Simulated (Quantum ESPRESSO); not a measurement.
# Li2O (Fm-3m): zone-centre phonons

Aim: the zone-centre modes of Li2O (Fm-3m).

Calculated with Quantum ESPRESSO 7.5; DFT LDA, scalar-relativistic, plane waves, GBRV ultrasoft pseudopotentials.

Experimental background.

“Metastable Cation-Disordered Niobium Tungsten Oxides as Li-ion Battery Anode Materials” (2023, arxiv:2306.08735) reports for Li2O, antifluorite, by Raman spectroscopy (reference compound, spectrum in the supplementary information): Raman mode (T2g) about 520 cm⁻¹ [reference compound quoted in passing for comparison; spectrum shown only in the …].

## Step 1: The starting structure

The structure is cubic, space group Fm-3m (No. 225). Conventional cell: a = 4.610 Å, b = 4.610 Å, c = 4.610 Å, α = 90.00°, β = 90.00°, γ = 90.00°. Nearest to Li lie 4 O at 2.00 Å. O has 8 Li at 2.00 Å nearest. Farther neighbours and most contacts between anions are not listed.

As a file:

```
Li O
1.0
    -2.30500    0.00000    2.30500
     0.00000    2.30500    2.30500
    -2.30500    2.30500    0.00000
Li O
2 1
Direct
  0.75000 0.75000 0.75000
  0.25000 0.25000 0.25000
  0.00000 0.00000 0.00000
```

## Step 2: A probe with smearing

A cheap run with smearing and empty bands tells whether the crystal has a gap, which decides between fixed occupations and smearing later on.

File probe.in:

```
&control
   calculation = 'scf'
   prefix = 'x'
   outdir = './tmp'
   pseudo_dir = './pseudo'
   tprnfor = .true.
   tstress = .true.
   verbosity = 'high'
/
&system
   ibrav = 2
   celldm(1) = 8.71163743
   nat = 3
   ntyp = 2
   ecutwfc = 55.0
   ecutrho = 440.0
   occupations = 'smearing'
   smearing = 'gaussian'
   degauss = 0.01
/
&electrons
   conv_thr = 1.0d-07
   mixing_beta = 0.7
   electron_maxstep = 100
/
ATOMIC_SPECIES
 Li      6.9400  Li.upf
 O      15.9990  O.upf
ATOMIC_POSITIONS crystal
 Li     0.750000000   0.750000000   0.750000000
 Li     0.250000000   0.250000000   0.250000000
 O      0.000000000   0.000000000   0.000000000
K_POINTS automatic
 6 6 6 0 0 0
```

Run with:

```sh
> OMP_NUM_THREADS=1 mpirun -n 4 pw.x -nk 4 -in probe.in > probe.out
```

Output:

```text
[banners, grids, parts of the stress and lines that vanish by symmetry left out]
Program PWSCF v.7.5
     bravais-lattice index     =            2
     lattice parameter (alat)  =       8.7116  a.u.
[...]
kinetic-energy cutoff     =      55.0000  Ry
     charge density cutoff     =     440.0000  Ry
     scf convergence threshold =      1.0E-07
[...]
Exchange-correlation= SLA  PZ   NOGX NOGC
                           (   1   1   0   0   0   0   0)
[...]
48 Sym. Ops., with inversion, found
[...]
(     0          1          0      )
                  (     0          0          1      )
[...]
(  0.0000000  1.0000000  0.0000000 )
                  (  0.0000000  0.0000000  1.0000000 )
[...]
(     1          0         -1      )
                  (     0          0         -1      )
[...]
(     0          1         -1      )
                  (     0          1          0      )
[...]
( -1.0000000  0.0000000  0.0000000 )
                  (  0.0000000  1.0000000  0.0000000 )
[...]
number of k points=    16  Gaussian smearing, width (Ry)=  0.0100
[...]
End of self-consistent calculation
[...]
the Fermi energy is     3.6500 ev
!    total energy              =     -61.16309863 Ry
[...]
convergence has been achieved in   6 iterations
[...]
atom    1 type  1   force =     0.00000000    0.00000000   -0.00000000
     atom    2 type  1   force =     0.00000000    0.00000000    0.00000000
     atom    3 type  2   force =     0.00000000    0.00000000    0.00000000
[...]
Total force =     0.000000     Total SCF correction =     0.000000
[...]
total   stress  (Ry/bohr**3)                   (kbar)     P=      -61.08
[...]
XML data file, charge density, pseudopotentials, collected wavefunctions

   JOB DONE.
```

The job ended after 2.2 s (4 MPI ranks of Intel Xeon at 2.60GHz (Ice Lake), shared host; 7.9 s of CPU time).

Numbers from this step:

* volume per atom: 8.164 Å³
* pressure: -6.108 GPa
* gap on the k-mesh: 4.827 eV

A gap of 4.8 eV opens on this mesh, so the crystal is taken as an insulator; the start stands at -6.1 GPa.

## Step 3: Relaxing the cell and atoms

The relaxation runs at a cutoff a fifth above that of the response, since stress converges more slowly with the basis than frequencies do. Forces and stress are brought to rest with tight thresholds.

File relax.in:

```
&control
   calculation = 'vc-relax'
   prefix = 'x'
   outdir = './tmp'
   pseudo_dir = './pseudo'
   tprnfor = .true.
   tstress = .true.
   forc_conv_thr = 2.0d-05
   etot_conv_thr = 1.0d-07
   nstep = 40
/
&system
   ibrav = 2
   celldm(1) = 8.71163743
   nat = 3
   ntyp = 2
   ecutwfc = 66
   ecutrho = 528.0
   occupations = 'fixed'
   nbnd = 8
/
&electrons
   conv_thr = 1.0d-11
   mixing_beta = 0.7
   electron_maxstep = 100
/
&ions
/
&cell
   press_conv_thr = 0.2
/
ATOMIC_SPECIES
 Li      6.9400  Li.upf
 O      15.9990  O.upf
ATOMIC_POSITIONS crystal
 Li     0.750000000   0.750000000   0.750000000
 Li     0.250000000   0.250000000   0.250000000
 O      0.000000000   0.000000000   0.000000000
K_POINTS automatic
 8 8 8 0 0 0
```

Run with:

```sh
> OMP_NUM_THREADS=1 mpirun -n 4 pw.x -nk 4 -in relax.in > relax.out
```

Output:

```text
[banners, grids, parts of the stress and lines that vanish by symmetry left out]
[banner, memory and clock lines left out]
Program PWSCF v.7.5

[...]
kinetic-energy cutoff     =      66.0000  Ry
     charge density cutoff     =     528.0000  Ry
     scf convergence threshold =      1.0E-11
[...]
energy convergence thresh.=      1.0E-07
     force convergence thresh. =      2.0E-05
     press convergence thresh. =      2.0E-01
     Exchange-correlation= SLA  PZ   NOGX NOGC
                           (   1   1   0   0   0   0   0)
[...]
48 Sym. Ops., with inversion, found
[...]
number of k points=    29
[...]
End of self-consistent calculation
[...]
highest occupied, lowest unoccupied level (ev):     2.4533    7.2811
!    total energy              =     -61.16328548 Ry
[...]
convergence has been achieved in  12 iterations
[...]
atom    1 type  1   force =    -0.00000000   -0.00000000    0.00000000
     atom    2 type  1   force =     0.00000000    0.00000000    0.00000000
     atom    3 type  2   force =     0.00000000    0.00000000   -0.00000000
     Total force =     0.000000     Total SCF correction =     0.000000
[...]
total   stress  (Ry/bohr**3)                   (kbar)     P=      -59.20
[...]
number of bfgs steps    =   0
[...]
CELL_PARAMETERS (alat=  8.71163743)
[...]
ATOMIC_POSITIONS (crystal)
Li               0.7500000000        0.7500000000        0.7500000000
Li               0.2500000000        0.2500000000        0.2500000000
O               -0.0000000000       -0.0000000000        0.0000000000
[...]
New effective cutoffs (rho, wfc):  537.18   67.35
[...]
End of self-consistent calculation
[...]
highest occupied, lowest unoccupied level (ev):     2.6610    7.5435
!    total energy              =     -61.16489986 Ry
[...]
convergence has been achieved in   8 iterations
[...]
atom    1 type  1   force =    -0.00000000   -0.00000000   -0.00000000
     atom    2 type  1   force =    -0.00000000   -0.00000000    0.00000000
     atom    3 type  2   force =     0.00000000    0.00000000   -0.00000000
     Total force =     0.000000     Total SCF correction =     0.000000
[...]
total   stress  (Ry/bohr**3)                   (kbar)     P=      -36.62
[...]
number of bfgs steps    =   1
[...]
CELL_PARAMETERS (alat=  8.71163743)
[...]
ATOMIC_POSITIONS (crystal)
Li               0.7500000000        0.7500000000        0.7500000000
[...]
New effective cutoffs (rho, wfc):  553.95   69.45
[...]
End of self-consistent calculation
[...]
highest occupied, lowest unoccupied level (ev):     2.9909    7.9551
!    total energy              =     -61.16574329 Ry
[...]
convergence has been achieved in   7 iterations
[...]
atom    1 type  1   force =     0.00000000    0.00000000   -0.00000000
     atom    2 type  1   force =    -0.00000000   -0.00000000    0.00000000
     atom    3 type  2   force =     0.00000000    0.00000000    0.00000000
     Total force =     0.000000     Total SCF correction =     0.000000
[...]
total   stress  (Ry/bohr**3)                   (kbar)     P=        3.49
[...]
number of bfgs steps    =   2
[...]
CELL_PARAMETERS (alat=  8.71163743)
[...]
ATOMIC_POSITIONS (crystal)
[...]
New effective cutoffs (rho, wfc):  552.50   69.27
[...]
End of self-consistent calculation
[...]
highest occupied, lowest unoccupied level (ev):     2.9621    7.9194
!    total energy              =     -61.16574998 Ry
[...]
convergence has been achieved in   7 iterations
[...]
atom    1 type  1   force =    -0.00000000   -0.00000000   -0.00000000
     atom    2 type  1   force =    -0.00000000   -0.00000000   -0.00000000
     atom    3 type  2   force =     0.00000000    0.00000000    0.00000000
     Total force =     0.000000     Total SCF correction =     0.000000
[...]
total   stress  (Ry/bohr**3)                   (kbar)     P=       -0.22
[...]
number of bfgs steps    =   3
[...]
CELL_PARAMETERS (alat=  8.71163743)
[...]
ATOMIC_POSITIONS (crystal)
[...]
New effective cutoffs (rho, wfc):  552.58   69.28
[...]
End of self-consistent calculation
[...]
highest occupied, lowest unoccupied level (ev):     2.9638    7.9215
!    total energy              =     -61.16575001 Ry
[...]
convergence has been achieved in   6 iterations
[...]
atom    1 type  1   force =     0.00000000    0.00000000    0.00000000
     atom    2 type  1   force =    -0.00000000   -0.00000000   -0.00000000
     atom    3 type  2   force =     0.00000000    0.00000000    0.00000000
     Total force =     0.000000     Total SCF correction =     0.000000
[...]
total   stress  (Ry/bohr**3)                   (kbar)     P=       -0.00
[...]
bfgs converged in   5 scf cycles and   4 bfgs steps
[...]
End of BFGS Geometry Optimization
     Final enthalpy           =     -61.1657500065 Ry
     File ./tmp/x.bfgs deleted, as requested
[...]
CELL_PARAMETERS (alat=  8.71163743)
[...]
ATOMIC_POSITIONS (crystal)
[...]
Li               0.2500000000        0.2500000000        0.2500000000
O               -0.0000000000        0.0000000000        0.0000000000
[...]
Final scf calculation at the relaxed structure.
[...]
kinetic-energy cutoff     =      66.0000  Ry
     charge density cutoff     =     528.0000  Ry
     scf convergence threshold =      1.0E-13
[...]
press convergence thresh. =      2.0E-01
     Exchange-correlation= SLA  PZ   NOGX NOGC
                           (   1   1   0   0   0   0   0)
[...]
48 Sym. Ops., with inversion, found
[...]
number of k points=    29
[...]
c_bands:  1 eigenvalues not converged
[...]
End of self-consistent calculation
[...]
highest occupied, lowest unoccupied level (ev):     2.9638    7.9215
!    total energy              =     -61.16574105 Ry
[...]
convergence has been achieved in  14 iterations
[...]
atom    1 type  1   force =    -0.00000000    0.00000000   -0.00000000
     atom    2 type  1   force =    -0.00000000   -0.00000000    0.00000000
     atom    3 type  2   force =    -0.00000000    0.00000000   -0.00000000
     Total force =     0.000000     Total SCF correction =     0.000000
[...]
total   stress  (Ry/bohr**3)                   (kbar)     P=        0.06
[...]
XML data file, charge density, pseudopotentials, collected wavefunctions
```

Elapsed: 11 s, on 4 MPI ranks.

The steps of the relaxation:

```csv
step,energy less that of the first step (eV),largest force (eV/Å),pressure (GPa),volume (Å³)
1,0.0000,0.0000,-5.92,24.49
2,-0.0220,0.0000,-3.66,23.76
3,-0.0334,0.0000,0.35,22.69
4,-0.0335,0.0000,-0.02,22.78
5,-0.0335,0.0000,0.00,22.78
6,-0.0334,0.0000,0.01,22.78
```

```csv
"conventional cell, symmetrised",before,after,change
a (Å),4.610,4.500,-2.4 %
b (Å),4.610,4.500,-2.4 %
c (Å),4.610,4.500,-2.4 %
volume (Å³/atom),8.16,7.59,-7.0 %
```

The relaxed structure:

```
Li O
1.0
    -2.24980    0.00000    2.24980
     0.00000    2.24980    2.24980
    -2.24980    2.24980    0.00000
Li O
2 1
Cartesian
  -3.3747 3.3747 3.3747
  -1.1249 1.1249 1.1249
  0.0000 0.0000 0.0000
```

The last row of the table of steps is pw.x's closing run on a basis chosen anew for the final cell, so its energy can jump.

Numbers from this step:

```
volume per atom   : 7.592 Å³
pressure          : 0.006000 GPa
gap on the k-mesh : 4.958 eV
```

The volume changes by -7.0 % from the cell with which this run began.

## Step 4: Ground state

The response is built on this ground state, so it is converged far tighter than an energy would need. With a gap, occupations are fixed, which also allows the response to an electric field.

File scf.in:

```
&control
   calculation = 'scf'
   prefix = 'x'
   outdir = './tmp'
   pseudo_dir = './pseudo'
   tprnfor = .true.
   tstress = .true.
/
&system
   ibrav = 2
   celldm(1) = 8.50299272
   nat = 3
   ntyp = 2
   ecutwfc = 55.0
   ecutrho = 440.0
   occupations = 'fixed'
   nbnd = 8
/
&electrons
   conv_thr = 1.0d-12
   mixing_beta = 0.7
   electron_maxstep = 100
/
ATOMIC_SPECIES
 Li      6.9400  Li.upf
 O      15.9990  O.upf
ATOMIC_POSITIONS crystal
 Li     0.750000000   0.750000000   0.750000000
 Li     0.250000000   0.250000000   0.250000000
 O      0.000000000   0.000000000   0.000000000
K_POINTS automatic
 8 8 8 0 0 0
```

Run with:

```sh
> OMP_NUM_THREADS=1 mpirun -n 4 pw.x -nk 4 -in scf.in > scf.out
```

Output:

```text
[banners, grids, parts of the stress and lines that vanish by symmetry left out]
[banner, memory and clock lines left out]
Program PWSCF v.7.5

[...]
kinetic-energy cutoff     =      55.0000  Ry
     charge density cutoff     =     440.0000  Ry
     scf convergence threshold =      1.0E-12
[...]
Exchange-correlation= SLA  PZ   NOGX NOGC
                           (   1   1   0   0   0   0   0)
[...]
48 Sym. Ops., with inversion, found
[...]
number of k points=    29
[...]
End of self-consistent calculation
[...]
highest occupied, lowest unoccupied level (ev):     2.9639    7.9216
!    total energy              =     -61.16555747 Ry
[...]
convergence has been achieved in  12 iterations
[...]
atom    1 type  1   force =    -0.00000000   -0.00000000    0.00000000
     atom    2 type  1   force =    -0.00000000    0.00000000   -0.00000000
     atom    3 type  2   force =    -0.00000000   -0.00000000    0.00000000
     Total force =     0.000000     Total SCF correction =     0.000000
[...]
total   stress  (Ry/bohr**3)                   (kbar)     P=       -1.32
[...]
XML data file, charge density, pseudopotentials, collected wavefunctions
```

Wall time 3.2 s (4 MPI ranks).

This step gave:

```yaml
pressure: -0.132 GPa
```

The cell stands at -0.13 GPa, close enough for phonons.

(Part 1 of 4 ends here.)

[Host names and launcher messages were left out of these logs when they were recorded.]

[Logs are printed without paths, hosts, clocks, repeated set-up lines and the standing remarks that a program may print on its own settings, such as how far it seeks lower states.]

[Hosts, paths, dates, database ids (printed as entryN), source tags and the programs' standing remarks are cut or masked in the printed files.]
